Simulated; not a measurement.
# B_i (4-fold void) in MgB2C2 (Pnnm), charge +2

One charge state (+2) of a self-interstitial in MgB2C2 (Pnnm), run in a cell of 80 host atoms with 1 B put in.

Main program and level: unnamed code; plane-wave PAW DFT, LDA; relaxation and single points of a defect supercell at fixed charge in a uniform background.

## 1. The structure

The cell holds 81 atoms: 16 Mg, 33 B and 32 C. Its edges and angles: a = 8.421 Å, b = 8.421 Å, c = 10.981 Å, α = 90.0°, β = 90.0°, γ = 66.0°. It derives from MgB2C2 (space group Pnnm). Nearest the centre at fractional (0.250, 0.750, 0.647): B81 at 0.00 Å, B69 at 2.04 Å, B71 at 2.04 Å, C54 at 2.04 Å, C56 at 2.04 Å, B49 at 2.35 Å, B51 at 2.35 Å, C77 at 2.48 Å. The cell carries charge +2.

Coordinates:

```xyz
81
Lattice="4.5840 7.0641 0.0000 -4.5840 7.0641 0.0000 0.0000 0.0000 10.9814" Properties=species:S:1:pos:R:3 pbc="T T T"
Mg   -2.2920    3.5321    1.3727
Mg    2.2920    3.5321    1.3727
Mg    0.0000    0.0000    0.0000
Mg    0.0000    7.0641    0.0000
B    -0.5270    5.1508    1.3727
B    -0.5270   12.2149    1.3727
B     0.5270    1.9133    1.3727
B     0.5270    8.9775    1.3727
B    -1.7649    8.6829    0.0000
B     2.8190    8.6829    0.0000
B    -2.8190    5.4454    0.0000
B     1.7649    5.4454    0.0000
C    -0.9923    1.5575    1.3727
C    -0.9923    8.6217    1.3727
C     0.9923    5.5066    1.3727
C     0.9923   12.5707    1.3727
C    -1.2996    5.0896    0.0000
C     3.2843    5.0896    0.0000
C    -3.2843    9.0387    0.0000
C     1.2996    9.0387    0.0000
Mg   -2.2920    3.5321    4.1180
Mg    2.2920    3.5321    4.1180
Mg    0.0000    0.0000    2.7454
Mg    0.0000    7.0641    2.7454
B    -0.5270    5.1508    4.1180
B    -0.5270   12.2149    4.1180
B     0.5270    1.9133    4.1180
B     0.5270    8.9775    4.1180
B    -1.7649    8.6829    2.7454
B     2.8190    8.6829    2.7454
B    -2.8190    5.4454    2.7454
B     1.7649    5.4454    2.7454
C    -0.9923    1.5575    4.1180
C    -0.9923    8.6217    4.1180
C     0.9923    5.5066    4.1180
C     0.9923   12.5707    4.1180
C    -1.2996    5.0896    2.7454
C     3.2843    5.0896    2.7454
C    -3.2843    9.0387    2.7454
C     1.2996    9.0387    2.7454
Mg   -2.2920    3.5321    6.8634
Mg    2.2920    3.5321    6.8634
Mg    0.0000    0.0000    5.4907
Mg    0.0000    7.0641    5.4907
B    -0.5270    5.1508    6.8634
B    -0.5270   12.2149    6.8634
B     0.5270    1.9133    6.8634
B     0.5270    8.9775    6.8634
B    -1.7649    8.6829    5.4907
B     2.8190    8.6829    5.4907
B    -2.8190    5.4454    5.4907
B     1.7649    5.4454    5.4907
C    -0.9923    1.5575    6.8634
C    -0.9923    8.6217    6.8634
C     0.9923    5.5066    6.8634
C     0.9923   12.5707    6.8634
C    -1.2996    5.0896    5.4907
C     3.2843    5.0896    5.4907
C    -3.2843    9.0387    5.4907
C     1.2996    9.0387    5.4907
Mg   -2.2920    3.5321    9.6087
Mg    2.2920    3.5321    9.6087
Mg    0.0000    0.0000    8.2361
Mg    0.0000    7.0641    8.2361
B    -0.5270    5.1508    9.6087
B    -0.5270   12.2149    9.6087
B     0.5270    1.9133    9.6087
B     0.5270    8.9775    9.6087
B    -1.7649    8.6829    8.2361
B     2.8190    8.6829    8.2361
B    -2.8190    5.4454    8.2361
B     1.7649    5.4454    8.2361
C    -0.9923    1.5575    9.6087
C    -0.9923    8.6217    9.6087
C     0.9923    5.5066    9.6087
C     0.9923   12.5707    9.6087
C    -1.2996    5.0896    8.2361
C     3.2843    5.0896    8.2361
C    -3.2843    9.0387    8.2361
C     1.2996    9.0387    8.2361
B    -2.2920    7.0641    7.1078
```

Known beforehand: the electronic dielectric constant, (10.44, 6.47, 9.40), and the static one, (15.65, 10.18, 13.20), computed on the host (DFPT, LDA).

The cell's shortest repeat is 8.4 Å.

The total moment is held at 1 μB.

## 2. Relaxation, LDA

Random displacements of about 0.08 Å break the site symmetry at the start, so that the relaxation can reach a distorted minimum if there is one. Forces are taken at one point at (¼, ¼, ¼). The cell holds 2 electrons fewer than the neutral one, with a uniform background that keeps it neutral on the whole. The electron count is odd, so at least one spin is unpaired; this run locks the moment at 1 μB.

File qp2_M1.relax/input.yaml:

```yaml
crystal:
  lattice:
    - [4.58395364, 7.06414118, 0.0]
    - [-4.58395364, 7.06414118, 0.0]
    - [0.0, 0.0, 2.74535537]
  atoms:
    - { symbol: Mg, position: [0.0, 0.5, 0.5] }
    - { symbol: Mg, position: [0.5, 0.0, 0.5] }
    - { symbol: Mg, position: [0.0, 0.0, 0.0] }
    - { symbol: Mg, position: [0.5, 0.5, 0.0] }
    - { symbol: B, position: [0.30708737, 0.42206067, 0.5] }
    - { symbol: B, position: [0.80708737, 0.92206067, 0.5] }
    - { symbol: B, position: [0.19291263, 0.07793933, 0.5] }
    - { symbol: B, position: [0.69291263, 0.57793933, 0.5] }
    - { symbol: B, position: [0.42206067, 0.80708737, 0.0] }
    - { symbol: B, position: [0.92206067, 0.30708737, 0.0] }
    - { symbol: B, position: [0.07793933, 0.69291263, 0.0] }
    - { symbol: B, position: [0.57793933, 0.19291263, 0.0] }
    - { symbol: C, position: [0.00200226, 0.21848368, 0.5] }
    - { symbol: C, position: [0.50200226, 0.71848368, 0.5] }
    - { symbol: C, position: [0.49799774, 0.28151632, 0.5] }
    - { symbol: C, position: [0.99799774, 0.78151632, 0.5] }
    - { symbol: C, position: [0.21848368, 0.50200226, 0.0] }
    - { symbol: C, position: [0.71848368, 0.00200226, 0.0] }
    - { symbol: C, position: [0.28151632, 0.99799774, 0.0] }
    - { symbol: C, position: [0.78151632, 0.49799774, 0.0] }
  supercell: [1, 1, 4]
  defects: [{ interstitial: { symbol: B, position: [0.25, 0.75, 0.647256] } }]
total_charge: 2
basis:
  ecutwfc: 420
  xc_grid: 2
hamiltonian:
  xc: lda
kpoints:
  mp_grid: { grid: [1, 1, 1], shift: [0.25, 0.25, 0.25] }
magnetization:
  spin_polarized: true
  initial_magnetization: 1
  spin_locking: { lock_magnetization: hard }
scf:
  occupations: { method: fixed }
  max_iter: 80
output:
  forces: true
  charged_corrections: { epsilon: [10.44, 6.47, 9.4], static_epsilon: [15.65, 10.18, 13.2] }
relax:
  f_tol: 0.02
  max_steps: 80
  random_displacement: { amplitude: 0.08, seed: 6107 }
checkpoint:
  write: "../qp2_M1.relax.run"
  compress: false
  write_wavefunctions: true
  write_every: 100000
```

Launch:

```sh
$ dft run input.yaml --threads 4 --pin off --max-ram 6594MiB --backend cpu --events-out ev --progress --plain --runs-dir out
```

Numbers of over 12 decimals in the logs are rounded to 6 here.

Log:

```text
[... repeated set-up lines and file paths are left out, and long positions are rounded to six places ...]
Engine: dft, aarch64-unknown-linux-gnu
Pseudopotentials: kind: paw
Pseudopotential: Mg, paw, valence charge 10, recommended cutoff 420 eV (normal), Mg.paw
Pseudopotential: B, paw, valence charge 3, recommended cutoff 420 eV (normal), B.paw
Pseudopotential: C, paw, valence charge 4, recommended cutoff 420 eV (normal), C.paw
Functional definition: SPW92
  exchange = slater_x
  correlation = pw_c
Crystal: 81 atoms, lattice volume = 711.194 Å³
Basis set: ecut = 420 eV, 13849 PW (Γ), exchange–correlation on 120×120×150 points (8 copies of the dense FFT grid, shifted against one another)
Bands: 274, of which v1, the nominal top of the filled ones, is band 193 counted from 1 (192 counted from 0)
Symmetry: 1 space group operations
k-points: 1
Non-local potential: Mg, projectors of the file, l = 0: 3, l = 1: 2, l = 2: 1
Non-local potential: B, projectors of the file, l = 0: 2, l = 1: 2, l = 2: 1
Non-local potential: C, projectors of the file, l = 0: 2, l = 1: 2, l = 2: 1
PAW form: soft (Blöchl's): semilocal exchange-correlation on the pseudo side does not see the compensation charge
PAW frozen core: Mg, regenerated for the run's functional, and the local potential with it (the file was generated under x = pbe(κ = 0.804, μ = 0.219515), c = pbe(β = 0.066725))
PAW frozen core: B, regenerated for the run's functional, and the local potential with it (the file was generated under x = pbe(κ = 0.804, μ = 0.219515), c = pbe(β = 0.066725))
PAW frozen core: C, regenerated for the run's functional, and the local potential with it (the file was generated under x = pbe(κ = 0.804, μ = 0.219515), c = pbe(β = 0.066725))
PAW one-centre angular grid: Mg, 110 points (default); XC on 64 Gauss nodes
PAW one-centre angular grid: B, 110 points (default); XC on 64 Gauss nodes
PAW one-centre angular grid: C, 110 points (default); XC on 64 Gauss nodes
Initial density: superposition of atomic densities (chi_scale 0.1, normalization cell, long waves kept (reshape's long-wave potential 0.03 eV rms))
Starting moments: Σ|m| = 1 μB on 81 of 81 sites
Initial wavefunctions: pseudopotential atomic-orbital guess
Functional: x = slater, c = lda
SCF iter   1: F=—  HF=-43209.634378 eV  |F-HF|=—  |Δ(HF+E_count)|=         —  Δρ=6.16e-2 (↑6.03e-2 ↓6.16e-2)  dr2=1.32e2  dr2_m=4.40e-2  M=1.000 μB ∫|m|=1.003 μB  β_m=0.30  ethr=3.10e-3  ⟨swp⟩=5.0  Hψ=1672  notcnv=0  defer=150
preconditioner: auto → Resta (q_TF=auto, 2.463 Å⁻¹)  ε∞=3.8  [insulator: Δε(μ)=0.168 eV  Ē_g=13.306 eV  n_scr=190 (ndim 8)  ℏωp=22.3 eV  f_vac=0.000  ε∞_Penn≈3.8]
spin=Collinear: Resta preconditioning applied to the charge; magnetization (m = ρ↑ − ρ↓) channel mixes plain (no charge-response kernel on spin).
SCF iter   2: F=—  HF=-43182.982789 eV  |F-HF|=—  |Δ(HF+E_count)|=    2.67e1  Δρ=3.89e-2 (↑3.81e-2 ↓3.89e-2)  dr2=5.09e1  dr2_m=3.52e-2  M=1.000 μB ∫|m|=1.005 μB  β_m=0.53  ethr=3.10e-3  ⟨swp⟩=3.0  Hψ=832  notcnv=0  defer=153
SCF iter   3: F=—  HF=-43164.744498 eV  |F-HF|=—  |Δ(HF+E_count)|=    1.82e1  Δρ=8.22e-3 (↑8.22e-3 ↓8.03e-3)  dr2=2.49e0  dr2_m=4.43e-3  M=1.000 μB ∫|m|=1.061 μB  β_m=0.62  ethr=3.10e-3  ⟨swp⟩=3.5  Hψ=934  notcnv=0  defer=159
SCF iter   4: F=—  HF=-43163.911082 eV  |F-HF|=—  |Δ(HF+E_count)|=   8.33e-1  Δρ=3.00e-3 (↑3.00e-3 ↓2.38e-3)  dr2=4.04e-1  dr2_m=4.25e-3  M=1.000 μB ∫|m|=1.049 μB  β_m=0.64  ethr=6.46e-4  ⟨swp⟩=2.0  Hψ=741  notcnv=0  defer=159
SCF iter   5: F=—  HF=-43163.841751 eV  |F-HF|=—  |Δ(HF+E_count)|=   6.93e-2  Δρ=1.20e-3 (↑1.20e-3 ↓1.09e-3)  dr2=6.51e-2  dr2_m=3.46e-4  M=1.000 μB ∫|m|=1.055 μB  β_m=0.75  ethr=1.05e-4  ⟨swp⟩=2.5  Hψ=578  notcnv=0  defer=159
SCF iter   6: F=—  HF=-43163.832372 eV  |F-HF|=—  |Δ(HF+E_count)|=   9.38e-3  Δρ=4.61e-4 (↑4.61e-4 ↓4.20e-4)  dr2=1.05e-2  dr2_m=3.50e-5  M=1.000 μB ∫|m|=1.058 μB  β_m=0.71  ethr=1.69e-5  ⟨swp⟩=2.0  Hψ=601  notcnv=0  defer=159
SCF iter   7: F=—  HF=-43163.831004 eV  |F-HF|=—  |Δ(HF+E_count)|=   1.37e-3  Δρ=1.50e-4 (↑1.50e-4 ↓1.47e-4)  dr2=6.08e-4  dr2_m=3.50e-6  M=1.000 μB ∫|m|=1.058 μB  β_m=0.80  ethr=2.72e-6  ⟨swp⟩=2.0  Hψ=660  notcnv=0  defer=159
SCF iter   8: F=—  HF=-43163.831032 eV  |F-HF|=—  |Δ(HF+E_count)|=   2.78e-5  Δρ=3.93e-5 (↑3.93e-5 ↓3.72e-5)  dr2=5.63e-5  dr2_m=1.79e-7  M=1.000 μB ∫|m|=1.058 μB  β_m=0.81  ethr=1.58e-7  ⟨swp⟩=3.0  Hψ=806  notcnv=0  defer=155
SCF iter   9: F=-43163.831031 eV  HF=-43163.831036 eV  |F-HF|=4.50e-6  |Δ(HF+E_count)|=   3.61e-6  Δρ=1.15e-5 (↑1.15e-5 ↓1.12e-5)  dr2=7.12e-6  dr2_m=1.45e-8  M=1.000 μB ∫|m|=1.058 μB  ethr=2.60e-9  ⟨swp⟩=4.0  Hψ=1320  notcnv=0
SCF 1 converged in 9 iterations: F = -43163.831031 eV  dr2 = 7.12e-6
  greatest PAW one-centre occupation: 1.000 electrons in one spin orbital (limit 2), on the Mg atom at site 21 (counted from 0), in its partial waves of l = 1
relax step   1: F+E_penalty+E_count = -43163.83103104 eV  Δ(F+E_penalty+E_count) = +0.000e0 eV  max|allowed force component| = 4.164e0 eV/Å  Δτ_max = 0.0000 Å  (9 SCF iters, dr2 threshold 1.00e-5 eV, accepted)
[... the SCF cycles and remarks between the steps are left out from here to the last step ...]
relax step   2: F+E_penalty+E_count = -43168.42060563 eV  Δ(F+E_penalty+E_count) = -4.590e0 eV  max|allowed force component| = 1.873e0 eV/Å  Δτ_max = 0.1149 Å  (7 SCF iters, dr2 threshold 1.00e-4 eV, accepted)
relax step   3: F+E_penalty+E_count = -43170.42092361 eV  Δ(F+E_penalty+E_count) = -2.000e0 eV  max|allowed force component| = 1.023e0 eV/Å  Δτ_max = 0.2000 Å  (6 SCF iters, dr2 threshold 1.00e-4 eV, accepted)
relax step   4: F+E_penalty+E_count = -43170.88580642 eV  Δ(F+E_penalty+E_count) = -4.649e-1 eV  max|allowed force component| = 8.232e-1 eV/Å  Δτ_max = 0.1982 Å  (6 SCF iters, dr2 threshold 1.00e-4 eV, accepted)
relax step   5: F+E_penalty+E_count = -43171.03839104 eV  Δ(F+E_penalty+E_count) = -1.526e-1 eV  max|allowed force component| = 1.548e-1 eV/Å  Δτ_max = 0.0765 Å  (5 SCF iters, dr2 threshold 1.00e-4 eV, accepted)
relax step   6: F+E_penalty+E_count = -43171.03080475 eV  Δ(F+E_penalty+E_count) = +7.586e-3 eV  max|allowed force component| = 2.774e-1 eV/Å  Δτ_max = 0.0915 Å  (7 SCF iters, dr2 threshold 1.50e-6 eV, rejected (line search))
relax step   7: F+E_penalty+E_count = -43171.06500667 eV  Δ(F+E_penalty+E_count) = -2.662e-2 eV  max|allowed force component| = 7.151e-2 eV/Å  Δτ_max = 0.0457 Å  (7 SCF iters, accepted)
relax step   8: F+E_penalty+E_count = -43171.07127393 eV  Δ(F+E_penalty+E_count) = -6.267e-3 eV  max|allowed force component| = 4.192e-2 eV/Å  Δτ_max = 0.0486 Å  (7 SCF iters, accepted)
relax step   9: F+E_penalty+E_count = -43171.02377276 eV  Δ(F+E_penalty+E_count) = +4.750e-2 eV  max|allowed force component| = 4.327e-1 eV/Å  Δτ_max = 0.0757 Å  (7 SCF iters, rejected (line search))
relax step  10: F+E_penalty+E_count = -43171.07221819 eV  Δ(F+E_penalty+E_count) = -9.443e-4 eV  max|allowed force component| = 3.501e-2 eV/Å  Δτ_max = 0.0089 Å  (7 SCF iters, accepted)
relax step  11: F+E_penalty+E_count = -43171.07242638 eV  Δ(F+E_penalty+E_count) = -2.082e-4 eV  max|allowed force component| = 3.090e-2 eV/Å  Δτ_max = 0.0098 Å  (5 SCF iters, dr2 threshold 4.21e-7 eV, accepted)
relax step  12: F+E_penalty+E_count = -43171.07236442 eV  Δ(F+E_penalty+E_count) = +6.196e-5 eV  max|allowed force component| = 2.039e-2 eV/Å  Δτ_max = 0.0138 Å  (5 SCF iters, dr2 threshold 6.66e-7 eV, rejected (line search))
relax step  13: F+E_penalty+E_count = -43171.07242640 eV  Δ(F+E_penalty+E_count) = -2.459e-8 eV  max|allowed force component| = 3.087e-2 eV/Å  Δτ_max = 0.0000 Å  (6 SCF iters, accepted)
relax step  14: F+E_penalty+E_count = -43171.07236291 eV  Δ(F+E_penalty+E_count) = +6.349e-5 eV  max|allowed force component| = 2.049e-2 eV/Å  Δτ_max = 0.0139 Å  (5 SCF iters, dr2 threshold 7.42e-7 eV, rejected (line search))
SCF iter   1: F=—  HF=-43171.072878 eV  |F-HF|=—  |Δ(HF+E_count)|=         —  Δρ=1.81e-4 (↑1.79e-4 ↓1.81e-4)  dr2=9.22e-4  dr2_m=4.61e-6  M=1.000 μB ∫|m|=1.038 μB  β_m=0.30  ethr=2.37e-6  ⟨swp⟩=4.0  Hψ=943  notcnv=0  defer=159
SCF iter   2: F=—  HF=-43171.072713 eV  |F-HF|=—  |Δ(HF+E_count)|=   1.65e-4  Δρ=1.21e-4 (↑1.20e-4 ↓1.21e-4)  dr2=3.62e-4  dr2_m=2.25e-6  M=1.000 μB ∫|m|=1.038 μB  β_m=0.55  ethr=2.40e-7  ⟨swp⟩=1.0  Hψ=564  notcnv=0  defer=154
SCF iter   3: F=—  HF=-43171.072584 eV  |F-HF|=—  |Δ(HF+E_count)|=   1.29e-4  Δρ=2.20e-5 (↑2.20e-5 ↓2.16e-5)  dr2=1.03e-5  dr2_m=1.13e-7  M=1.000 μB ∫|m|=1.038 μB  β_m=0.60  ethr=9.41e-8  ⟨swp⟩=2.0  Hψ=651  notcnv=0  defer=154
SCF iter   4: F=—  HF=-43171.072582 eV  |F-HF|=—  |Δ(HF+E_count)|=   1.49e-6  Δρ=6.09e-6 (↑5.78e-6 ↓6.09e-6)  dr2=6.94e-7  dr2_m=8.17e-9  M=1.000 μB ∫|m|=1.038 μB  β_m=0.78  ethr=2.68e-9  ⟨swp⟩=2.0  Hψ=747  notcnv=0  defer=154
SCF iter   5: F=-43171.072582 eV  HF=-43171.072582 eV  |F-HF|=1.86e-8  |Δ(HF+E_count)|=   5.86e-8  Δρ=1.01e-6 (↑9.93e-7 ↓1.01e-6)  dr2=3.61e-8  dr2_m=2.97e-10  M=1.000 μB ∫|m|=1.038 μB  ethr=2.60e-11  ⟨swp⟩=4.0  Hψ=1336  notcnv=0
SCF 15 converged in 5 iterations: F = -43171.072582 eV  dr2 = 3.61e-8
relax step  15: F+E_penalty+E_count = -43171.07258234 eV  Δ(F+E_penalty+E_count) = -1.559e-4 eV  max|allowed force component| = 2.850e-3 eV/Å  Δτ_max = 0.0060 Å  (5 SCF iters, accepted)
NSCF: frozen V_eff on 1 k-points
the band table was solved once a step of the walk had ended and its energy, with any forces and stress, was formed, with the checks that follow a solve (2638 applications of the Hamiltonian). They found nothing against the state; [...]
SCF converged after 5 iterations
Magnetization: 1.0000 μB (193.0000 up, 192.0000 down)
Absolute magnetization: 1.0387 μB (∫|ρ↑−ρ↓|, with the PAW one-centre terms)
Spin contamination: 0.0010 ħ² per cell (⟨S²⟩ above its minimum at these occupations)
Per-site moments (μB) at R_I (Å): [(0.000680376, 0.948159), (0.000875277, 0.948381), (0.000489551, 0.946600), [... 78 left out ...]
Free energy (F): -43171.072582 eV
Harris-Foulkes:  -43171.072582 eV  (|F-HF|=1.86e-8)
Internal energy: -43171.072582 eV  (E = F + TS)
E sigma→0 (E₀):  -43171.072582 eV
Fermi energy:    8.528846 (↑ 8.528846, ↓ 8.132566) eV
--- Per-component energies (eV) ---
  E_band       = -4754.942845
  E_kinetic    = 5770.595419
  E_local      = -29661.315620  (includes V_loc(G=0)·N_el)
  E_nonlocal   = 2833.595815
  E_hartree    = 10431.559122
  E_xc         = -3062.142392
  E_vxc        = -3778.911491  (∫ρ·V_xc dr)
  E_paw        = -9661.554738  (= ΣΔE_a)
  E_vpaw       = -782.024631  (= ΣTr[D̂ρ^β])
  E_aug_tail   = 0.000254  (compensation charges beyond the density's cutoff)
  E_ewald      = -19827.741283
  E_core_change = 5.930841  (= ΣΔE_core)
  E_smearing   = -0.000000  (= −TS)
  E_closure    = 0.000000  (closes the sum)
  E_deformation_potential = 34.584471  (in the stress; not in F)
  Σ components = -43171.072582   (vs F -43171.072582, Δ=0.00e0)
--- Forces (eV/Å), atoms counted from 1 ---
  atom   1  Mg     0.00025565    -0.00060545     0.00002003
  atom   2  Mg     0.00016143    -0.00076768    -0.00006138
  [... 46 atoms left out ...]
  atom  49  B      0.00107641    -0.00073616     0.00036076
  [... 1 atom left out ...]
  atom  51  B      0.00107280     0.00038644     0.00178737
  [... 2 atoms left out ...]
  atom  54  C      0.00175126    -0.00026923     0.00037942
  [... 1 atom left out ...]
  atom  56  C      0.00108157    -0.00160933    -0.00057409
  [... 7 atoms left out ...]
  atom  64  Mg     0.00050869     0.00024702    -0.00035006
  [... 4 atoms left out ...]
  atom  69  B      0.00042101     0.00140582     0.00125684
  [... 1 atom left out ...]
  atom  71  B      0.00082703    -0.00026631    -0.00133821
  [... 5 atoms left out ...]
  atom  77  C      0.00004085    -0.00029155    -0.00232654
  [... 1 atom left out ...]
  atom  79  C      0.00045546     0.00159692     0.00130060
  [... 1 atom left out ...]
  atom  81  B     -0.00087214     0.00056354     0.00041204
  max |Σ_I F_I| component: 6.34e-5 eV/Å
--- Charged-cell corrections in eV (Makov–Payne, q = +2.000 e, ε = [15.650, 10.180, 13.200]) ---
  F (periodic)     = -43171.072582  (uncorrected; the corrections below are reported, never added to it)
  E_corr1          = +0.698539  (monopole, q²α_M/2ε̄L, of the cell on which ε is isotropic)
  F Makov-Payne    = -43170.374043  (F + E_corr1; no measured alignment; for a localised charge, not one spread in a band: unchecked)
  no potential alignment in this run, which stands beside a crystal: run the host's input off dft write-host-input, and read the two finished runs by dft place-levels (neither reads a slab, a wire or a sheet, whose cell leaves a vacuum)
--- Band table (eV) ---
  k-point 0 ↑: bands = ["-66.4107", "-66.3949", "-66.1460", "-66.1418", [... 266 left out ...] "17.6667", "17.7285", "17.7646", "17.8020"]
  k-point 0 ↓: bands = ["-66.4103", "-66.3944", "-66.1449", "-66.1412", [... 266 left out ...] "17.6814", "17.7473", "17.7822", "17.8193"]
--- Relaxed structure (15 steps of the walk, 11 accepted, 0 SCFs on fresh bases) ---
  F+E_penalty+E_count = -43171.07258234 eV   max|allowed force component| = 2.850e-3 eV/Å
  atoms:
    - { symbol: Mg, position: [-0.002909, 0.503386, 0.125551] }
    - { symbol: Mg, position: [0.501700, -0.003366, 0.125423] }
    [... 46 atoms left out ...]
    - { symbol: B, position: [0.400442, 0.815415, 0.495083] }
    [... 1 atom left out ...]
    - { symbol: B, position: [0.098384, 0.685881, 0.495537] }
    [... 2 atoms left out ...]
    - { symbol: C, position: [0.450454, 0.713609, 0.623278] }
    [... 1 atom left out ...]
    - { symbol: C, position: [1.048807, 0.788602, 0.623517] }
    [... 7 atoms left out ...]
    - { symbol: Mg, position: [0.506308, 0.482060, 0.755104] }
    [... 4 atoms left out ...]
    - { symbol: B, position: [0.393127, 0.811529, 0.756987] }
    [... 1 atom left out ...]
    - { symbol: B, position: [0.108099, 0.687939, 0.756773] }
    [... 5 atoms left out ...]
    - { symbol: C, position: [0.224013, 0.486762, 0.750638] }
    [... 1 atom left out ...]
    - { symbol: C, position: [0.272978, 1.011030, 0.750137] }
    [... 1 atom left out ...]
    - { symbol: B, position: [0.247800, 0.756001, 0.659691] }
```

Wall time 4.7 min (4 threads of Arm Neoverse V1, shared host); peak memory 2.2 GiB.

Relaxation path:

```csv
step,energy less that of the first step (eV),largest force component (eV/Å)
1,0.0000,4.1635
2,-4.5896,1.8725
3,-6.5899,1.0233
4,-7.0548,0.8232
5,-7.2074,0.1548
6,-7.1998,0.2774
7,-7.2340,0.0715
8,-7.2402,0.0419
9,-7.1927,0.4327
10,-7.2412,0.0350
11,-7.2414,0.0309
12,-7.2413,0.0204
13,-7.2414,0.0309
14,-7.2413,0.0205
15,-7.2416,0.0029
```

Relaxation steps 6, 9, 12, 14 were tried and not accepted.

The atoms that moved most (Å, from the sites as typed, ahead of the random displacement, the mean shift of all atoms taken out):

```csv
atom,dx,dy,dz,length
C56,0.205,0.413,-0.023,0.462
C54,-0.210,-0.394,-0.026,0.447
B71,0.165,0.182,0.068,0.255
B69,-0.149,-0.169,0.070,0.235
B51,0.130,0.099,-0.056,0.173
B49,-0.133,-0.089,-0.061,0.171
Mg63,-0.142,0.064,0.048,0.163
Mg64,0.115,-0.078,0.049,0.148
```

The largest force component ends at 0.0029 eV/Å, within the tolerance of 0.02 eV/Å. The energy fell by 7.24 eV, counted from the randomly displaced start.

Neighbours of B81 at the end:

```csv
atom,distance (Å)
C56,1.633
C54,1.644
B69,1.823
B71,1.843
B49,2.386
B51,2.406
C79,2.452
C77,2.559
```

Among the atoms that came to bonding distance: C56–B81 1.63 Å (from 2.04); B69–B81 1.82 Å (from 2.04); B71–B81 1.84 Å (from 2.04).

(Continued in part 2 of 2.)

[Logs are printed without paths, hosts, clocks, repeated set-up lines and the standing remarks that a program may print on its own settings, such as how far it seeks lower states.]

[Hosts, paths, dates, database ids (printed as entryN), source tags and the programs' standing remarks are cut or masked in the printed files.]

[A defect's name tells the site on which it was built; relaxed atoms can leave that site.]

[For some hosts the program warned that the k-mesh of the response run may be too coarse for force constants and the static dielectric constant; such warnings are not shown here.]
